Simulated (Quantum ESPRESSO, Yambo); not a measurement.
MoSe2 (P6_3/mmc), treated twice.

The database entry behind the starting cell has ideal inner coordinates that were not refined, so it need not match the best structure at ambient conditions.

The structure is hexagonal, space group P6_3/mmc (No. 194). Conventional cell: a = 3.288 Å, b = 3.288 Å, c = 12.900 Å, α = 90.00°, β = 90.00°, γ = 120.00°. Nearest to Mo lie 6 Se at 2.53 Å. Nearest to Se lie 3 Mo at 2.53 Å. Farther neighbours and most contacts between anions are not listed.

```
Mo Se
1.0
     3.28800    0.00000    0.00000
    -1.64400    2.84749    0.00000
     0.00000    0.00000   12.90000
Mo Se
2 4
Direct
  0.33333 0.66667 0.25000
  0.66667 0.33333 0.75000
  0.33333 0.66667 0.62024
  0.66667 0.33333 0.12024
  0.33333 0.66667 0.87976
  0.66667 0.33333 0.37976
```

Geometry: measured (diffraction); atoms relaxed with PBE. The runs that relaxed it are not among those shown.

The first (Yambo, G0W0 on PBE, norm-conserving files, 6×6×1 mesh, 157 bands, screening to 95.2 eV, Godby-Needs plasmon pole) moved the gap on the mesh from 0.84 eV to 1.06 eV.

Q: What gap does the second give (Yambo, one-shot Hartree-Fock on PBE, norm-conserving files, 6×6×1 mesh, 157 bands, static)?

5.04 eV, that is +3.99 eV from the first. Without screening, exchange opens the gap far too much.

The 6×6×1 mesh is coarse for this cell, which bears on the long-range parts of exchange and screening.

The many-body steps are scalar-relativistic: spin-orbit coupling is not in them.

Wall times in the study that this comes from, which may hold more runs than are used here (MoSe2, 6 atoms, cutoff 104 Ry), on shared hosts:

| program | run | level | k-mesh | bands | screening cutoff | frequencies | hardware | wall time |
| --- | --- | --- | --- | --- | --- | --- | --- | --- |
| Quantum ESPRESSO's pw.x | SCF | PBE | 6×6×2 | – | – | – | 4 MPI ranks of Arm Neoverse V2 | 87 s |
| Quantum ESPRESSO's pw.x | states at fixed density | PBE | 6×6×1 | 296 | – | – | 4 MPI ranks of Arm Neoverse V2 | 93 s |

Each time is that of one step. Some steps read the files of earlier runs, which need not all be listed here.

[Paths, hosts, dates, memory and timing lines, banners, echoed tables and standing remarks are left out of the program output.]

[Logs are printed without paths, hosts, clocks, repeated set-up lines and the standing remarks that a program may print on its own settings, such as how far it seeks lower states.]

[Runs of the session that timed out or met a known fault of the program may be left out.]

[Hosts, paths, dates, database ids (printed as entryN), source tags and the programs' standing remarks are cut or masked in the printed files.]

[This study's Quantum ESPRESSO runs used version 7.5.]
